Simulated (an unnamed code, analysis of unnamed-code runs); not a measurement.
# Charge state +1 of V_C in SiC (F-43m), part 2 of 2

Aim: the structure, spin and electronic states of V_C in SiC (F-43m) with charge +1. The model is a cell of 54 host atoms with 1 C taken out.

unnamed code; plane-wave PAW DFT, PBE; relaxation and single points of a defect supercell at fixed charge in a uniform background.

So far: Starting point; Geometry, PBE.

### 3. Single point on the relaxed structure

Level of this step: plane-wave PAW DFT, PBE; single point of a charged defect supercell on the structure relaxed with PBE; PAW set soft_1 (unnamed code).

Defect states can disperse in a cell of this size, so the energy is taken again at a 2×2×2 shifted mesh, on the relaxed structure. This run also reports how far each state near the gap is spread, and the spin density at the nuclei.

The sampling is now a 2×2×2 shifted mesh.

qp1_M1.point/input.yaml reads:

```yaml
crystal:
  checkpoint: "../qp1_M1.relax_smeared.run"
  host: checkpoint
total_charge: 1
basis:
  ecutwfc: 420
  xc_grid: 2
hamiltonian:
  xc: pbe
  pseudopotentials: { kind: paw, paw: { folder: soft_1 } }
kpoints:
  mp_grid: { grid: [2, 2, 2], shift: [0.5, 0.5, 0.5] }
magnetization:
  spin_polarized: true
  initial_magnetization: 1
  spin_locking: { lock_magnetization: hard }
scf:
  occupations: { method: fermi_dirac, width: 0.01 }
  max_iter: 100
output:
  forces: true
  eigenvalues: true
  charged_corrections:
    epsilon: 7.06
    static_epsilon: 10.43
    defect_position: [0.416667, 0.416667, 0.416667]
  eigenstates: { localisation: true }
  populations: true
  efg: {}
checkpoint:
  read: "../qp1_M1.relax_smeared.run"
  write: "../qp1_M1.point.run"
  compress: false
  write_wavefunctions: false
  write_every: 100000
```

The run is started by

```bash
$ dft run input.yaml --threads 4 --pin off --max-ram 7536MiB --backend cpu --events-out ev --progress --plain --runs-dir out
```

Numbers of over 12 decimals in the logs are rounded to 6 here.

Output:

```text
[...]
crystal.checkpoint: the structure is that of <dir>, a `relax` run, at its step 9: its result, under pbe at a charge of 1 e; 53 atoms read, 0 with a starting moment; crystal.structure_sha256 for this input is
[...]
Crystal: 53 atoms, lattice volume = 566.950 Å³
Basis set: ecut = 420 eV, 11017 PW (Γ), exchange–correlation on 128×128×128 points (8 copies of the dense FFT grid, shifted against one another)
Bands: 159, of which v1, the nominal top of the filled ones, is band 106 counted from 1 (105 counted from 0)
Symmetry: 1 space group operations
[...]
k-points: 4 of 8 (time reversal used)
[...]
Starting moments: Σ|m| = 1 μB on 53 of 53 sites; this step starts from the density that it was given
[...]
iter 1 solved again at ethr=3.81e-4 eV; its pass at ethr=3.10e-3 eV (dr2=8.03e-1 eV) is discarded
[...]
SCF iter  10: F=-23708.797204 eV  HF=-23708.797204 eV  |F-HF|=5.60e-10  |Δ(HF+E_count)|=  9.90e-10  Δρ=2.29e-7 (↑2.29e-7 ↓1.56e-7)  dr2=1.04e-9  dr2_m=8.10e-11  M=1.000 μB ∫|m|=1.028 μB  ethr=2.26e-12  ⟨swp⟩=3.0  Hψ=2780  notcnv=0
SCF 1 converged in 10 iterations: F = -23708.797204 eV  dr2 = 1.04e-9
[...]
SCF converged after 10 iterations
Stability checked in part: among states of this total moment the steps that led to this state did not find it unstable. No probe was made; neither looks for a lower state of another moment (fixed_total_moment; see scf.lower_state_search)
Magnetization: 1.0000 μB (106.0000 up, 105.0000 down)
Absolute magnetization: 1.0287 μB (∫|ρ↑−ρ↓|, with the PAW one-centre terms)
[...]
Per-site moments (μB) at R_I (Å): [(0.000558278, 0.781678), (0.000515629, 0.777886), (0.00651056, 0.779462), [... 50 left out ...]
Free energy (F): -23708.797204 eV
[...]
Internal energy: -23708.794501 eV  (E = F + TS)
E sigma→0 (E₀):  -23708.795852 eV
Entropy (-TS):   -0.002703 eV (-0.051 meV/atom)
Fermi energy:    10.754060 (↑ 10.881669, ↓ 9.783227) eV
[...]
--- Forces (eV/Å), atoms counted from 1 ---
  atom   1  Si    -0.02881606    -0.00432625    -0.00407365
  atom   2  C      0.01147431    -0.01221986    -0.01240206
  [... 7 atoms left out ...]
  atom  10  C     -0.06012304    -0.02197635    -0.02152246
  [... 11 atoms left out ...]
  atom  22  C      0.04797761     0.01116293     0.26056451
  [... 1 atom left out ...]
  atom  24  C      0.07605012     0.07690295    -0.08496646
  [... 2 atoms left out ...]
  atom  27  Si     0.33170411    -0.12205443    -0.12618538
  atom  28  Si    -0.41928379     0.10821476    -0.06207195
  [... 2 atoms left out ...]
  atom  31  C      0.07655547    -0.08466559     0.07610299
  atom  32  Si    -0.42007234    -0.05956092     0.11053854
  [... 6 atoms left out ...]
  atom  39  C      0.03802253    -0.23662927    -0.01172151
  [... 4 atoms left out ...]
  atom  44  Si     0.42766684     0.07158658     0.07437712
  atom  45  C     -0.04654294     0.05377732     0.05398687
  [... 8 atoms left out ...]
  max |Σ_I F_I| component: 2.42e-6 eV/Å
--- PAW observables at the nuclei: V_zz in 10²¹ V/m², potentials from the cell's mean, atoms counted from 1 ---
  [... 18 lines on atoms farther from the defect left out ...]
  atom  10  C  V_zz =    +1.020897   η = 0.4133   by run symmetry: allowed
            electrostatic potential = -417.894440 V   contact ρ = 867.982229 e/Å³   contact ρ_s (e/Å³): all electrons +0.028735, valence +0.031308
  [... 22 lines on atoms farther from the defect left out ...]
  atom  22  C  V_zz =    +0.586838   η = 0.5018   by run symmetry: allowed
[...]
atom  24  C  V_zz =    +0.935561   η = 0.3955   by run symmetry: allowed
[...]
atom  27  Si V_zz =    +5.746908   η = 0.2697   by run symmetry: allowed
[...]
atom  28  Si V_zz =    +5.468398   η = 0.2489   by run symmetry: allowed
[...]
atom  31  C  V_zz =    +0.935573   η = 0.3957   by run symmetry: allowed
[...]
atom  32  Si V_zz =    +5.470289   η = 0.2491   by run symmetry: allowed
[...]
atom  39  C  V_zz =    +0.636996   η = 0.3831   by run symmetry: allowed
[...]
atom  44  Si V_zz =    +5.753667   η = 0.2863   by run symmetry: allowed
[...]
atom  45  C  V_zz =    +1.013538   η = 0.4176   by run symmetry: allowed
[...]
--- Charged-cell corrections in eV (Makov–Payne, q = +1.000 e, ε = 7.060 of the electrons, 10.430 with the ions) ---
[...]
E_corr1          = +0.355884  (monopole, q²α_M/2εL)
  F Makov-Payne    = n/a  (the rows are of the electrons' constant alone; dft place-levels tells what screens the charge)
[...]
--- Band table (eV; the first three rows and the last of 8) ---
[...]
[... further k-points left out ...]
--- Löwdin populations: 53 sites ---
  site symbol       q [e]    m [muB]
     0     Si      2.9906     0.0015
     1      C      4.9130     0.0015
  [... 7 atoms left out ...]
     9      C      4.8744     0.0054
  [... 11 atoms left out ...]
    21      C      4.8913     0.0200
  [... 1 atom left out ...]
    23      C      4.8764     0.0049
  [... 2 atoms left out ...]
    26     Si      3.2087     0.1243
    27     Si      3.2213     0.1863
  [... 2 atoms left out ...]
    30      C      4.8764     0.0049
    31     Si      3.2213     0.1862
  [... 6 atoms left out ...]
    38      C      4.8911     0.0107
  [... 4 atoms left out ...]
    43     Si      3.2133     0.1592
    44      C      4.8756     0.0086
  [... 8 atoms left out ...]
  spilling = 0.009539 (of n_electrons = 211.000000)
```

Wall time 54 s (4 threads of Arm Neoverse V2, shared host); peak memory 2.1 GiB.

Under PBE at a 2×2×2 shifted mesh the largest force component on this structure is 0.43 eV/Å, so it isn't at rest in these settings.

States next to the filling edge at the first k-point, on the run's own zero (eigenstates.tsv). The participation number counts the atoms that a state is spread over, of 53; bands count from 0.

```
spin  band  energy (eV)  occupation  participation  largest share on  share
down    99        8.307        1.00           37.0               C24   0.05
down   100        8.365        1.00           36.6               C53   0.05
down   101        8.433        1.00           36.8               C10   0.04
down   102        8.469        1.00           36.8               C18   0.05
down   103        8.914        1.00           32.4               C41   0.05
down   104        8.923        1.00           33.4                C6   0.05
down   105       11.179        0.00           10.6              Si27   0.25
down   106       11.505        0.00           24.3              Si44   0.15
down   107       11.613        0.00           39.3              Si28   0.07
down   108       11.789        0.00           47.6              Si27   0.05
down   109       11.865        0.00           24.6              Si44   0.14
  up   100        8.352        1.00           34.9               C53   0.05
  up   101        8.422        1.00           36.5               C49   0.04
  up   102        8.458        1.00           36.6               C18   0.05
  up   103        8.905        1.00           32.1               C41   0.05
  up   104        8.912        1.00           33.0                C6   0.05
  up   105       10.868        0.80           10.7              Si27   0.24
  up   106       11.355        0.00           14.1              Si44   0.21
  up   107       11.513        0.00           23.8              Si28   0.11
  up   108       11.700        0.00           41.8              Si44   0.07
  up   109       11.758        0.00           45.6              Si27   0.06
  up   110       11.867        0.00           25.4              Si28   0.11
```

Löwdin populations of the atoms near the centre, and their excess over far atoms of the same element, which can also hold differences between inequivalent host sites (the log counts sites from 0):

```
atom  distance from the centre (Å)  electrons  excess
Si44                          1.96      3.213   0.223
Si27                          1.97      3.209   0.218
Si28                          1.97      3.221   0.231
Si32                          1.98      3.221   0.231
 C45                          3.05      4.876  -0.036
 C24                          3.05      4.876  -0.035
 C10                          3.06      4.874  -0.037
 C31                          3.06      4.876  -0.035
```

The atoms' spheres hold 0.29 of the 1 μB, none over 0.04 μB.

Contact couplings A = (2/3) μ0 ge μB gN μN ρs / (2S h), for each element's most abundant magnetic isotope:

```
atom  isotope  distance from the centre (Å)  contact spin density (e/Å³)  A (MHz)
Si28     29Si                          1.97                         1.20   -157.6
Si32     29Si                          1.98                         1.20   -157.6
Si44     29Si                          1.96                         1.05   -138.1
Si27     29Si                          1.97                        0.855   -112.5
 Si7     29Si                          4.77                        0.328    -43.1
 Si3     29Si                          4.77                        0.328    -43.1
Si19     29Si                          4.78                        0.288    -37.9
Si21     29Si                          4.77                        0.233    -30.6
Si25     29Si                          4.77                        0.233    -30.6
 C43      13C                          3.12                        0.143     23.8
```

From the caveats of place-levels on the PBE run of this state at a 2×2×2 shifted mesh, each cut to its opening words:

- charge +1 (1 μB): how wide its charge is, is not read beside other atoms or cores, and a band state would take no correction
- charge +1 (1 μB): its alignment with the host at atomic sites is doubtful: the mean over the far sites moves by -0.1304 eV from their farther parts to their nearer, more than [...]
- charge +1 (1 μB): the host's ions (past the first shell or, of a walk that freed a part, those that it held) aren't shown at rest: they stand up to 0.044 Å off their sites, 0.62 [...]
- charge +1 (1 μB): its moments are held at its close (magnetization.spin_locking), by a field of 0.121 eV a Bohr magneton, and its energy and levels are of the state that this [...]

### 4. Results

| Quantity | Value |
| --- | --- |
| charge | +1 |
| total moment | 1.00 μB, locked in the input |
| energy gained in the first finished relaxation of this state as set up | 1.84 eV, from the randomly displaced start |
| largest displacement from the ideal sites | 0.10 Å |
| atoms nearest to the centre | Si 1.96, Si 1.97, Si 1.97, Si 1.98, C 3.05, C 3.05, C 3.06, C 3.06 Å |
| correction by place-levels, image charge and alignment (PBE) | 0.02 eV |
| states at the filling edge | filled in part |

At charge +1 the cell relaxes by 1.84 eV from its start (a figure that depends in part on that start) in its first finished relaxation; after the last one (PBE) atoms stand up to 0.10 Å from the ideal sites. place-levels (PBE) holds charge +1 at 1 μB, and puts (+2/+1) at 1.04 eV and (+1/0) at 1.56 eV above the valence top, with a gap of 1.37 eV. The energy fell by 1.844 eV from the randomly displaced start; against the sites as typed, Si32 ends farthest off, by 0.10 Å, once the mean shift is taken out. Against a neutral run at the same places, place-levels reads the difference in charge as wide (1.84 Å where it is widest against the cell, wide from 1.31 Å); the carrier so read can be that of either run. Under PBE at a 2×2×2 shifted mesh, some levels at the filling edge are filled in part, under a smearing of 0.01 eV. Keep in mind: PBE makes the gap too small and tends to spread out bound carriers; force components of up to 0.43 eV/Å remain in a run at the final settings.

[Logs are printed without paths, hosts, clocks, repeated set-up lines and the standing remarks that a program may print on its own settings, such as how far it seeks lower states.]

[Hosts, paths, dates, database ids (printed as entryN), source tags and the programs' standing remarks are cut or masked in the printed files.]

[A defect's name tells the site on which it was built; relaxed atoms can leave that site.]

[For some hosts the program warned that the k-mesh of the response run may be too coarse for force constants and the static dielectric constant; such warnings are not shown here.]
